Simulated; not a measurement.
## HfO2 (P2_1/c):Sr_Hf, thermodynamic levels from a 96-atom cell

Aim: at which Fermi levels does Sr_Hf in HfO2 (P2_1/c) change its charge? The model is a cell of 96 host atoms with 1 Hf taken out and 1 Sr put in.

Method: place-levels on r2SCAN runs: charge-transition levels and formation energies with image-charge correction and potential alignment at the atomic sites; PAW set soft_1.

### 1. Set-up

The cell holds 96 atoms: 31 Hf, 64 O and 1 Sr. Its edges and angles: a = 10.229 Å, b = 10.363 Å, c = 10.593 Å, α = 90.0°, β = 99.5°, γ = 90.0°. It derives from HfO2 (space group P2_1/c). Nearest the centre at fractional (0.638, 0.521, 0.604): Sr88 at 0.00 Å, O93 at 2.04 Å, O22 at 2.05 Å, O68 at 2.14 Å, O84 at 2.14 Å, O91 at 2.16 Å, O53 at 2.24 Å, O90 at 2.25 Å.

The host's dielectric constants go in as inputs: principal values (4.69, 5.07, 5.10) for the electrons alone, principal values (14.94, 18.84, 20.97) with the ions, from a response run on this crystal (DFPT, PBEsol) at that run's own cell.

The cell's shortest repeat is 10.2 Å.

### 2. The runs of each charge state

A transition level is the Fermi level at which two charge states cost the same, so each charge needs its own total energy, at its own relaxed structure.

Each atom starts 0.05 Å or so off its site in a random direction. Forces are taken at one point at (¼, ¼, ¼). The cell holds 2 electrons more than the neutral one, with a uniform background that keeps it neutral on the whole.

The sampling was tested on the host first: at the k-points planned (1x1x1 shifted 0.25 0.25 0.25) its energy lies 0.000 eV an atom from the dense-mesh value, under the bound of 0.02 eV set for this test; that bounds the host's error, not the defect's.

One of the inputs; charge, spin and start change from state to state.

The input, qm2.relax/input.yaml:

```yaml
crystal:
  lattice:
    - [5.1147261, 0.0, 0.00439019]
    - [0.0, 5.18131446, 0.0]
    - [-0.87521973, 0.0, 5.22383692]
  atoms:
    - { symbol: Hf, position: [0.27617736, 0.45817268, 0.70826145] }
    - { symbol: Hf, position: [0.72382264, 0.95817268, 0.79173855] }
    - { symbol: Hf, position: [0.72382264, 0.54182732, 0.29173855] }
    - { symbol: Hf, position: [0.27617736, 0.04182732, 0.20826145] }
    - { symbol: O, position: [0.44799702, 0.74237159, 0.97842199] }
    - { symbol: O, position: [0.55200298, 0.24237159, 0.52157801] }
    - { symbol: O, position: [0.55200298, 0.25762841, 0.02157801] }
    - { symbol: O, position: [0.44799702, 0.75762841, 0.47842199] }
    - { symbol: O, position: [0.06994267, 0.3334755, 0.34426316] }
    - { symbol: O, position: [0.93005733, 0.8334755, 0.15573684] }
    - { symbol: O, position: [0.93005733, 0.6665245, 0.65573684] }
    - { symbol: O, position: [0.06994267, 0.1665245, 0.84426316] }
  supercell: [2, 2, 2]
  defects: [{ substitution: { at: 87, symbol: Sr } }]
total_charge: -2
basis:
  ecutwfc: 500
  xc_grid: 2
hamiltonian:
  xc: r2scan
  pseudopotentials: { kind: paw, paw: { folder: soft_1 } }
kpoints:
  mp_grid: { grid: [1, 1, 1], shift: [0.25, 0.25, 0.25] }
scf:
  occupations: { method: fixed }
  max_iter: 60
output:
  forces: true
  charged_corrections:
    epsilon: [[5.04, 0.0, 0.14], [0.0, 5.07, 0.0], [0.14, 0.0, 4.75]]
    static_epsilon: [[20.65, 0.0, 1.35], [0.0, 18.84, 0.0], [1.35, 0.0, 15.26]]
relax:
  f_tol: 0.02
  max_steps: 80
  random_displacement: { amplitude: 0.05, seed: 911 }
checkpoint:
  write: "../qm2.relax.run"
  compress: false
  write_wavefunctions: true
  write_every: 100000
```

Run with:

```
> dft run input.yaml --threads 5 --pin off --max-ram 37683MiB --backend cuda --events-out ev --progress --plain --runs-dir out
```

Defect states can disperse in a cell of this size, so the energy is taken again at a 2×2×2 shifted mesh, on the relaxed structure.

The run of this state that the levels use, under r2SCAN:

The input, qm2.point/input.yaml:

```yaml
crystal:
  checkpoint: "../qm2.relax.run"
  host: checkpoint
total_charge: -2
basis:
  ecutwfc: 500
  xc_grid: 2
hamiltonian:
  xc: r2scan
  pseudopotentials: { kind: paw, paw: { folder: soft_1 } }
kpoints:
  mp_grid: { grid: [2, 2, 2], shift: [0.5, 0.5, 0.5] }
scf:
  occupations: { method: fermi_dirac, width: 0.01 }
  max_iter: 60
output:
  forces: true
  eigenvalues: true
  charged_corrections:
    epsilon: [[5.04, 0.0, 0.14], [0.0, 5.07, 0.0], [0.14, 0.0, 4.75]]
    static_epsilon: [[20.65, 0.0, 1.35], [0.0, 18.84, 0.0], [1.35, 0.0, 15.26]]
    defect_position: [0.638089, 0.520914, 0.604131]
  eigenstates: { localisation: true }
  populations: true
checkpoint:
  read: "../qm2.relax.run"
  write: "../qm2.point.run"
  compress: false
  write_wavefunctions: false
  write_every: 100000
```

Relaxations under r2SCAN at one point at (¼, ¼, ¼); times on 1 × NVIDIA H100 80GB HBM3 with 5 threads of AMD EPYC 7R13 (Zen 3), shared host:

```csv
charge,moment (μB),occupations,outcome,steps,largest displacement against the far atoms (Å),time
−2,0,fixed,converged,6,0.29,21 s
−1,1,fixed,converged,8,0.51,38 s
0,0,fixed,not converged,-,-,8 s
0,0,fermi-dirac,converged,7,0.35,18 s
0,2,fixed,converged,22,0.50,93 s
+1,1,fixed,converged,12,0.52,62 s
+1,3,fixed,converged,12,0.52,53 s
```

Single points under r2SCAN at a 2×2×2 shifted mesh; times on 1 × NVIDIA H100 80GB HBM3 with 5 threads of AMD EPYC 7R13 (Zen 3), shared host:

```csv
charge,moment (μB),occupations,outcome,time
−2,0,fermi-dirac,converged,16 s
−1,1,fermi-dirac,converged,48 s
0,0,fermi-dirac,converged,20 s
0,2,fermi-dirac,converged,48 s
+1,1,fermi-dirac,converged,46 s
+1,3,fermi-dirac,converged,42 s
```

Distances (Å) from Sr88 to the nearest atoms after relaxation with r2SCAN:

```csv
charge,moment (μB),1.,2.,3.,4.,5.,6.
−2,0,O 2.27,O 2.29,O 2.32,O 2.42,O 2.42,O 2.44
−1,1,O 2.28,O 2.32,O 2.35,O 2.41,O 2.42,O 2.47
0,0,O 2.28,O 2.30,O 2.32,O 2.41,O 2.43,O 2.44
0,2,O 2.32,O 2.34,O 2.34,O 2.41,O 2.41,O 2.46
+1,1,O 2.32,O 2.34,O 2.34,O 2.41,O 2.41,O 2.47
+1,3,O 2.32,O 2.34,O 2.34,O 2.41,O 2.41,O 2.47
```

### 3. place-levels, r2SCAN

A charged cell interacts with its images and the background, and its potential has another zero than the host's. place-levels removes the first by a point-charge model, screened by the static dielectric constant since the ions have relaxed around the charge, and the second by comparing potentials at atoms far from the defect.

The host is a run of the defect-free crystal in the same cutoffs, grids and k-points, so that basis and sampling errors cancel in part in the differences. Its band edges come from a run of the primitive cell that searches the zone for them. The host is run in a cell of 24 atoms on a matching mesh. Chemical potentials are energies per atom of Hf (hcp) and Sr (fcc), run with the same functional and cutoff.

The input, levels.point.yaml:

```yaml
host:
  run: host.point.run
  levels_from: { run: edges.point.run }
states: [qm2.point.run, qm1_M1.point.run, q0.point.run, q0_M2.point.run, qp1_M1.point.run, qp1_M3.point.run]
geometry_from:
  qm2.point.run: qm2.relax.run
  qm1_M1.point.run: qm1_M1.relax.run
  q0.point.run: q0.relax_smeared.run
  q0_M2.point.run: q0_M2.relax.run
  qp1_M1.point.run: qp1_M1.relax.run
  qp1_M3.point.run: qp1_M3.relax.run
  host.point.run: host.relax.run
chemical_potentials:
  Hf:
    energy: -15733.791958
    dataset: "<sha256 of the dataset>"
  Sr:
    energy: -3555.131429
    dataset: "<sha256 of the dataset>"
epsilon:
  - [5.04, 0.0, 0.14]
  - [0.0, 5.07, 0.0]
  - [0.14, 0.0, 4.75]
static_epsilon:
  - [20.65, 0.0, 1.35]
  - [0.0, 18.84, 0.0]
  - [1.35, 0.0, 15.26]
vertical:
  - { from: qm2.point.run, to: qm2.point_neutral.run }
  - { from: qm1_M1.point.run, to: qm1_M1.point_neutral.run }
  - { from: qp1_M1.point.run, to: qp1_M1.point_neutral.run }
  - { from: qp1_M3.point.run, to: qp1_M3.point_neutral.run }
```

Run with:

```
> dft place-levels levels.point.yaml -- --threads 5 --pin off --max-ram 37683MiB
```

Numbers of over 12 decimals in the logs are rounded to 6 here.

Output:

```text
[... repeated set-up lines and file paths are left out, and long positions are rounded to six places ...]
(+1/0) 0.039 eV beneath the valence edge (-0.052 eV without the band-filling correction), in the valence band
(0/-1) 0.101 eV above the valence edge, 4.495 eV under the conduction edge
(-1/-2) 0.468 eV above the valence edge, 4.128 eV under the conduction edge
formation energy of charge +1: +8.399 eV with the Fermi level at the valence edge
formation energy of charge 0: +8.360 eV with the Fermi level at the valence edge
formation energy of charge -1: +8.461 eV with the Fermi level at the valence edge
formation energy of charge -2: +8.928 eV with the Fermi level at the valence edge
vertical -2 to 0: no energy, since no alignment is typed
  the change from vertical[0].from (qm2.point.run) to vertical[0].to (qm2.point_neutral.run): by its potential at epsilon [[5.04, 0, 0.14], [0, 5.07, 0], [0.14, 0, 4.75]] it stands at 0.494 0.532 0.568, with an rms radius of about 6.5 Å (4.0 3.7 3.6 Å across [...]
vertical -1 to 0: no energy, since no alignment is typed
  the change from vertical[1].from (qm1_M1.point.run) to vertical[1].to (qm1_M1.point_neutral.run): by its potential at epsilon [[5.04, 0, 0.14], [0, 5.07, 0], [0.14, 0, 4.75]] it stands at 0.828 0.610 0.585, with an rms radius of about 6.2 Å (3.3 3.4 4.0 Å [...]
vertical +1 to 0: no energy, since no alignment is typed
  the change from vertical[2].from (qp1_M1.point.run) to vertical[2].to (qp1_M1.point_neutral.run): by its potential at epsilon [[5.04, 0, 0.14], [0, 5.07, 0], [0.14, 0, 4.75]] it stands at 0.044 0.631 0.666, with an rms radius of about 4.2 Å (2.4 2.6 2.2 Å [...]
vertical +1 to 0: no energy, since no alignment is typed
  the change from vertical[3].from (qp1_M3.point.run) to vertical[3].to (qp1_M3.point_neutral.run): by its potential at epsilon [[5.04, 0, 0.14], [0, 5.07, 0], [0.14, 0, 4.75]] it stands at 0.045 0.634 0.666, with an rms radius of about 4.1 Å (2.4 2.6 2.2 Å [...]
  edges by r2scan of host.levels_from (edges.point.run), its mesh sampled to repeats of 30.69 Å (the valence edge +0.092 eV and the conduction edge -0.106 eV from those of the host's own run), gap 4.596 eV; the host is sampled to repeats of 26.92 Å
  the defect's cells are sampled to repeats of 26.92 Å, like sampling
  charge +1: -527894.6000 eV with its correction of -0.088 eV, at epsilon [[20.65, 0, 1.35], [0, 18.84, 0], [1.35, 0, 15.26]], aligned at sites: -0.1961 eV, mean over 48 atomic sites at or beyond 5.11 Å from the defect at [0.6381, 0.5209, 0.6041], with [...]
  charge 0: +0.000 eV for its dipole among its images, +0.086 omitted
  charge -1: -527869.3640 eV with its correction of +0.201 eV, at epsilon [[20.65, 0, 1.35], [0, 18.84, 0], [1.35, 0, 15.26]], aligned at sites: -0.0929 eV, mean over 48 atomic sites at or beyond 5.11 Å from the defect at [0.6381, 0.5209, 0.6041], with [...]
  charge -2: -527856.3025 eV with its correction of +0.573 eV, at epsilon [[20.65, 0, 1.35], [0, 18.84, 0], [1.35, 0, 15.26]], aligned at sites: -0.0694 eV, mean over 48 atomic sites at or beyond 5.11 Å from the defect at [0.6381, 0.5209, 0.6041], with [...]
  charge +1: states[4] (qp1_M1.point.run) stands 0.001 eV higher, with a moment of 1.00 μB against 3.00
  charge 0: states[2] (q0.point.run) stands 0.368 eV higher, with a moment of 0.00 μB against 2.00
  states[2] (q0.point.run): levels filled in part (TS 0.016 eV): its energy is of no whole electron's
  of states[5] (qp1_M3.point.run): it parts from the run at its places by a charge that spreads by about 2.6 Å along one vector (1.8 Å or more is wide), by its potential at epsilon [[5.04, 0, 0.14], [0, 5.07, 0], [0.14, 0, 4.75]], taken for that of held ions [...]
  of states[3] (q0_M2.point.run): the far atoms show a dipole or second moment of the defect's charge, for which the correction takes or leaves out 0.086 eV: further moments aren't read, and the relaxed atoms' own pattern can pass for one, so compare a larger [...]
  of states[1] (qm1_M1.point.run): it parts from the run at its places by a charge that spreads by about 4 Å along one vector (1.8 Å or more is wide), by its potential at epsilon [[5.04, 0, 0.14], [0, 5.07, 0], [0.14, 0, 4.75]], taken for that of held ions [...]
  of states[0] (qm2.point.run): it parts from the run at its places by a charge that spreads by about 4 Å along one vector (1.7 Å or more is wide), by its potential at epsilon [[5.04, 0, 0.14], [0, 5.07, 0], [0.14, 0, 4.75]], taken for that of held ions (one [...]
  of states[4] (qp1_M1.point.run): it parts from the run at its places by a charge that spreads by about 2.6 Å along one vector (1.8 Å or more is wide), by its potential at epsilon [[5.04, 0, 0.14], [0, 5.07, 0], [0.14, 0, 4.75]], taken for that of held ions [...]
  of states[2] (q0.point.run): its displacements don't fall off away from the defect: farther atoms stand 0.023 Å off the host's places. [...]
  of vertical[0].from (qm2.point.run): its displacements don't fall off away from the defect: farther atoms stand 0.024 Å off the host's places. [...]
  vertical[0].to (qm2.point_neutral.run): levels filled in part (TS 0.016 eV): its energy is of no whole electron's
  of vertical[0].to (qm2.point_neutral.run): its displacements don't fall off away from the defect: farther atoms stand 0.024 Å off the host's places. [...]
  of vertical[1].from (qm1_M1.point.run): its displacements don't fall off away from the defect: farther atoms stand 0.031 Å off the host's places. [...]
  vertical[1].to (qm1_M1.point_neutral.run): levels filled in part (TS 0.013 eV): its energy is of no whole electron's
  of vertical[1].to (qm1_M1.point_neutral.run): its displacements don't fall off away from the defect: farther atoms stand 0.031 Å off the host's places. [...]
  of vertical[2].from (qp1_M1.point.run): its displacements don't fall off away from the defect: farther atoms stand 0.033 Å off the host's places. [...]
  vertical[2].to (qp1_M1.point_neutral.run): levels filled in part (TS 0.011 eV): its energy is of no whole electron's
  of vertical[2].to (qp1_M1.point_neutral.run): its displacements don't fall off away from the defect: farther atoms stand 0.033 Å off the host's places. [...]
  of vertical[3].from (qp1_M3.point.run): its displacements don't fall off away from the defect: farther atoms stand 0.033 Å off the host's places. [...]
  vertical[3].to (qp1_M3.point_neutral.run): levels filled in part (TS 0.011 eV): its energy is of no whole electron's
  of vertical[3].to (qp1_M3.point_neutral.run): its displacements don't fall off away from the defect: farther atoms stand 0.033 Å off the host's places. [...]
```

Elapsed: 0.78 s, on 5 threads of AMD EPYC 7R13 (Zen 3), shared host.

Levels between the charges placed, in eV above the valence top:

|  | gap (eV) | (+1/0) | (0/−1) | (−1/−2) |
| --- | --- | --- | --- | --- |
| r2SCAN | 4.60 | -0.04 | 0.10 | 0.47 |

Corrections by state:

```csv
charge,moment (μB),image terms and alignment (eV),band filling (eV),ε used,"over the lowest of its charge, as the program ranks them, band filling apart (eV)"
+1,3.0,-0.088,-0.013,"principal values (14.94, 18.84, 20.97)",0.000
0,2.0,0.000,-,-,0.000
−1,1.0,0.201,-,"principal values (14.94, 18.84, 20.97)",0.000
−2,0.0,0.573,-,"principal values (14.94, 18.84, 20.97)",0.000
+1,1.0,-0.088,-,"principal values (14.94, 18.84, 20.97)",0.001
0,0.0,0.000,-,-,0.368
```

The charged structures listed were also run neutral, and place-levels reads from each pair, by the potential or the spins, how wide the charge is by which they differ; that can be the carrier of either run.

```
charge  rms radius (Å)  spread where it is widest against the cell (Å)  wide from (Å)  reading
    +1             4.1                                            2.62           1.79     wide
    −1             6.2                                            3.96           1.81     wide
    −2             6.5                                            4.02           1.75     wide
```

The neutral runs of these pairs need not share the spin of the lowest neutral state, and very wide values only mean spread over the cell.

From the program's caveats on the states, each cut to its opening words:

- charge +1 (3 μB), +1 (1 μB): it parts from the run at its places by a charge that spreads by about 2.6 Å along one vector (1.8 Å or more is wide), by its potential at epsilon [[5.04, 0, [...]
- charge +1 (3 μB): a band-filling correction moves a carrier to the host's band edge, which changes its energy by -0.013 eV
- charge +1 (3 μB), +1 (1 μB): its displacements don't fall off away from the defect: farther atoms stand 0.033 Å off the host's places
- charge +1 (3 μB), 0 (2 μB), −1 (1 μB), +1 (1 μB): flagged: stability check not made
- charge 0 (2 μB): the far atoms show a dipole or second moment of the defect's charge, for which the correction takes or leaves out 0.086 eV: further moments aren't read, and [...]
- charge 0 (2 μB): its displacements don't fall off away from the defect: farther atoms stand 0.032 Å off the host's places
- charge −1 (1 μB): it parts from the run at its places by a charge that spreads by about 4 Å along one vector (1.8 Å or more is wide), by its potential at epsilon [[5.04, 0, [...]
- charge −1 (1 μB): its displacements don't fall off away from the defect: farther atoms stand 0.031 Å off the host's places
- charge −2: it parts from the run at its places by a charge that spreads by about 4 Å along one vector (1.7 Å or more is wide), by its potential at epsilon [[5.04, 0, [...]
- charge −2: its displacements don't fall off away from the defect: farther atoms stand 0.024 Å off the host's places
- charge 0: its displacements don't fall off away from the defect: farther atoms stand 0.023 Å off the host's places

The host's formation energy from the elements is -3.796 eV per atom; it sets how far the chemical potentials can move.

Limit set by the element alone; other compounds of these elements are not counted. Chemical potentials from the elements' reference states: Hf 0.00 eV, O -5.69 eV, Sr 0.00 eV. Formation energy by charge state (Hf-rich; gap 4.60 eV):

| charge | at valence top (eV) | at conduction bottom (eV) | correction included (eV) |
| --- | --- | --- | --- |
| +1 | 8.40 | 12.99 | -0.10 |
| 0 | 8.36 | 8.36 | 0.00 |
| −1 | 8.46 | 3.86 | 0.20 |
| −2 | 8.93 | -0.26 | 0.57 |

(Fermi level (eV), lowest formation energy (eV)): (0.00, 8.36), (0.42, 8.04), (0.83, 7.26), (1.25, 6.42), (1.67, 5.59), (2.09, 4.75), (2.51, 3.91), (2.93, 3.08), (3.34, 2.24), (3.76, 1.41), (4.18, 0.57), (4.60, -0.26)

Limit set by the element alone; other compounds of these elements are not counted. Chemical potentials from the elements' reference states: O 0.00 eV, Hf -11.39 eV, Sr 0.00 eV. Formation energies (O-rich), with the Fermi level at the valence top and at the conduction bottom (gap 4.60 eV):

| charge | at valence top (eV) | at conduction bottom (eV) | correction included (eV) |
| --- | --- | --- | --- |
| +1 | -2.99 | 1.61 | -0.10 |
| 0 | -3.03 | -3.03 | 0.00 |
| −1 | -2.93 | -7.52 | 0.20 |
| −2 | -2.46 | -11.65 | 0.57 |

| Fermi level (eV) | lowest formation energy (eV) |
| --- | --- |
| 0.00 | -3.03 |
| 0.42 | -3.34 |
| 0.83 | -4.13 |
| 1.25 | -4.96 |
| 1.67 | -5.80 |
| 2.09 | -6.63 |
| 2.51 | -7.48 |
| 2.93 | -8.31 |
| 3.34 | -9.15 |
| 3.76 | -9.98 |
| 4.18 | -10.82 |
| 4.60 | -11.65 |

### 4. What came out

| Item | Value |
| --- | --- |
| gap of the host | 4.60 eV (r2SCAN) |
| level (plus 1/0) | 0.04 eV below the valence top (-0.05 eV above the valence top without the band-filling term) |
| level (0/minus 1) | 0.10 eV above the valence top |
| level (minus 1/minus 2) | 0.47 eV above the valence top |
| lowest of the charges placed, just above the valence top (0.02 eV) | 0 |
| lowest of the charges placed, just below the conduction bottom (0.02 eV) | −2 |
| lowest formation energy at mid-gap of the charges run, Hf-rich | 4.33 eV |
| lowest formation energy at mid-gap of the charges run, O-rich | -7.05 eV |

**Reading.** Of the charges placed (−2, −1, 0 and +1), the lowest changes at 0.10 eV (0/−1) and 0.47 eV (−1/−2) above the valence top, in a gap of 4.60 eV. (0/−1) lies nearer to a band edge than the share of the finite-size correction in it (0.20 eV), and that correction holds for a localised charge alone. (0/−1) lies 0.10 eV from a band edge, less than the doubt on such levels. Charges below −2 were not placed, so these runs say nothing of levels that involve them. States placed: +1 at 3 μB and 1 μB; 0 at 2 μB and 0 μB; −1 at 1 μB; −2 at 0 μB. Other spin states or structures, where not listed, weren't placed. The program finds carriers beyond a band edge of the host and adds a band-filling term at charge +1 (-0.01 eV); steps to such a charge show no bound level, and a defect level inside a band would be read the same way. Sr is taken at its element; compounds, which aren't counted here, bound the chemical potentials and would shift these formation energies. The lowest formation energy (O-rich) is negative across the gap, so the defect would form by itself: these chemical potentials lie beyond what competing compounds allow, or the host is unstable against it. What this leaves open: r2SCAN makes the gap too small and tends to spread out bound carriers; where a gas molecule sets a chemical potential or the host's formation energy, its binding is uncorrected; spin–orbit coupling, which can matter with heavy atoms, is left out.

[Logs are printed without paths, hosts, clocks, repeated set-up lines and the standing remarks that a program may print on its own settings, such as how far it seeks lower states.]

[Hosts, paths, dates, database ids (printed as entryN), source tags and the programs' standing remarks are cut or masked in the printed files.]

[Where a table of states has a column of steps, it counts the stored structures, which are thinned; the runs took as many ionic steps or more.]

[A defect's name tells the site on which it was built; relaxed atoms can leave that site.]

[For some hosts the program warned that the k-mesh of the response run may be too coarse for force constants and the static dielectric constant; such warnings are not shown here.]
